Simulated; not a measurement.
Planning a run of the program on Sb2S3 (Stibnite). The input:

```yaml
crystal:
  lattice:
    - [11.311, 0.0, 0.0]
    - [0.0, 3.8389, 0.0]
    - [0.0, 0.0, 11.223]
  atoms:
    - { symbol: Sb, position: [0.47061, 0.25, 0.32595] }
    - { symbol: Sb, position: [0.02939, 0.75, 0.82595] }
    - { symbol: Sb, position: [0.97061, 0.25, 0.17405] }
    - { symbol: Sb, position: [0.52939, 0.75, 0.67405] }
    - { symbol: Sb, position: [0.35059, 0.75, 0.03602] }
    - { symbol: Sb, position: [0.14941, 0.25, 0.53602] }
    - { symbol: Sb, position: [0.85059, 0.75, 0.46398] }
    - { symbol: Sb, position: [0.64941, 0.25, 0.96398] }
    - { symbol: S, position: [0.29214, 0.25, 0.19181] }
    - { symbol: S, position: [0.20786, 0.75, 0.69181] }
    - { symbol: S, position: [0.79214, 0.25, 0.30819] }
    - { symbol: S, position: [0.70786, 0.75, 0.80819] }
    - { symbol: S, position: [0.5498, 0.75, 0.123] }
    - { symbol: S, position: [0.9502, 0.25, 0.623] }
    - { symbol: S, position: [0.0498, 0.75, 0.377] }
    - { symbol: S, position: [0.4502, 0.25, 0.877] }
    - { symbol: S, position: [0.3751, 0.75, 0.4389] }
    - { symbol: S, position: [0.1249, 0.25, 0.9389] }
    - { symbol: S, position: [0.8751, 0.75, 0.0611] }
    - { symbol: S, position: [0.6249, 0.25, 0.5611] }
kpoints:
  mp_grid: { grid: [1, 2, 1] }
  band_path:
    path:
      - [0.0, 0.0, 0.0]
      - [0.5, 0.0, 0.0]
      - [0.5, 0.5, 0.0]
      - [0.0, 0.5, 0.0]
      - [0.0, 0.0, 0.5]
      - [0.5, 0.0, 0.5]
      - [0.5, 0.5, 0.5]
      - [0.0, 0.5, 0.5]
      - [0.0, 0.0, 0.45]
    npoints: 1
hamiltonian:
  xc: hse06
scf:
  occupations: { method: fixed }
  n_extra_bands: 10
output:
  eigenvalues: true
  write_density: true
  write_potential: true
  elf: true
  volumetric_format: npy
```

```sh
dft run input.yaml --threads 3 --pin off --max-ram 92160MiB --backend cuda --events-out ev --progress --plain --runs-dir out --devices 1 --max-vram 13GiB
```

How long will it take on 1 × NVIDIA H100 80GB HBM3 (shared by 6 runs) with 3 threads of AMD EPYC 7R13 (Zen 3), shared host, and how much memory?

It took 39 s; on shared hardware allow 19 s to 78 s. Peak host memory was 1.5 GiB. The sizes that set the cost: 9525 plane waves a state, 2 irreducible k points and 17 SCF cycles.

Exact exchange couples every pair of k points and filled bands, so it costs far more than a semilocal run.

[Paths, hosts, dates, memory and timing lines, banners, echoed tables and standing remarks are left out of the program output.]

[Logs are printed without paths, hosts, clocks, repeated set-up lines and the standing remarks that a program may print on its own settings, such as how far it seeks lower states.]

[Runs of the session that timed out or met a known fault of the program may be left out.]

[Cells called generated may have been cut or substituted from an entry of the Crystallography Open Database or the Materials Project.]

[Hosts, paths, dates, database ids (printed as entryN), source tags and the programs' standing remarks are cut or masked in the printed files.]
